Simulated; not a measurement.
# BP (F-43m): stress along the axis against strain, fitted and tested on a withheld row

System: BP (F-43m), 1 B and 1 P in the cell. From the study “BP (F-43m): modes against uniaxial strain along [110]”.

Method: DFT LDA, scalar-relativistic, plane waves, PAW; PAW set soft_1. Settings shared by all rows: cutoff 420 eV. The PAW files were made for PBE; the program adapts parts of them to the functional of the run, but their partial waves stay those of PBE, an approximation that was not tested in this session. Only the zone centre was solved, so an instability at another wavevector cannot show here.

Stress is positive in compression; energies are extrapolated to zero smearing, and E0 is that at rest; the edges not held and the atoms are relaxed in each cell.

Computed values, one withheld:

```tsv
strain (%)	stress along the axis (GPa)
-4	17.64
-3	12.88
-2	8.35
-1	?
0	0.00
1	-3.85
2	-7.49
3	-10.92
4	-14.16
```

Fit the rows given and predict the stress along the axis at strain = -1 %.

**Law.** Hooke's law makes the stress proportional to the strain at first, and higher-order elasticity bends the line, so a cubic is fitted; stress is positive in compression. In symbols, σ = c0 + c1 x + c2 x² + c3 x³, x in %, with stress along the axis in GPa.

**Fit.** Least squares on 8 rows gives c0 = -0.0026116, c1 = -3.9553, c2 = 0.10894 and c3 = -0.0012322.

```tsv
strain (%)	computed	fit	computed − fit
-4	17.64	17.640	0.000
-3	12.88	12.877	0.003
-2	8.35	8.354	-0.004
0	0.00	-0.003	0.003
1	-3.85	-3.850	0.000
2	-7.49	-7.487	-0.003
3	-10.92	-10.921	0.001
4	-14.16	-14.160	0.000
```

The slope at zero strain gives a Young’s modulus of −100 c1 = 396 GPa along [110].

**Prediction.** At strain = -1 % the law predicts 4.063 GPa. The computed value is 4.07 GPa, within one unit of its last digit of the prediction. The row lies between fitted rows, so this is an interpolation. The miss is of the size of the rounding of the printed values.

Wall times in the study that this comes from, which may hold more runs than are used here (LDA, BP, 2 atoms, cutoff 420 eV), all on 4 threads of Arm Neoverse V2, shared host:

| run | k-mesh | runs | wall time |
| --- | --- | --- | --- |
| cell relaxation | 10×10×10 | 1 | 1.9 s |
| cell relaxation | 12×12×12 | 9 | 1.8 to 9.2 s each |
| DFPT phonons | 12×12×12 | 9 | 7.6 to 8.8 s each |

[Logs are printed without paths, hosts, clocks, repeated set-up lines and the standing remarks that a program may print on its own settings, such as how far it seeks lower states.]

[Hosts, paths, dates, database ids (printed as entryN), source tags and the programs' standing remarks are cut or masked in the printed files.]
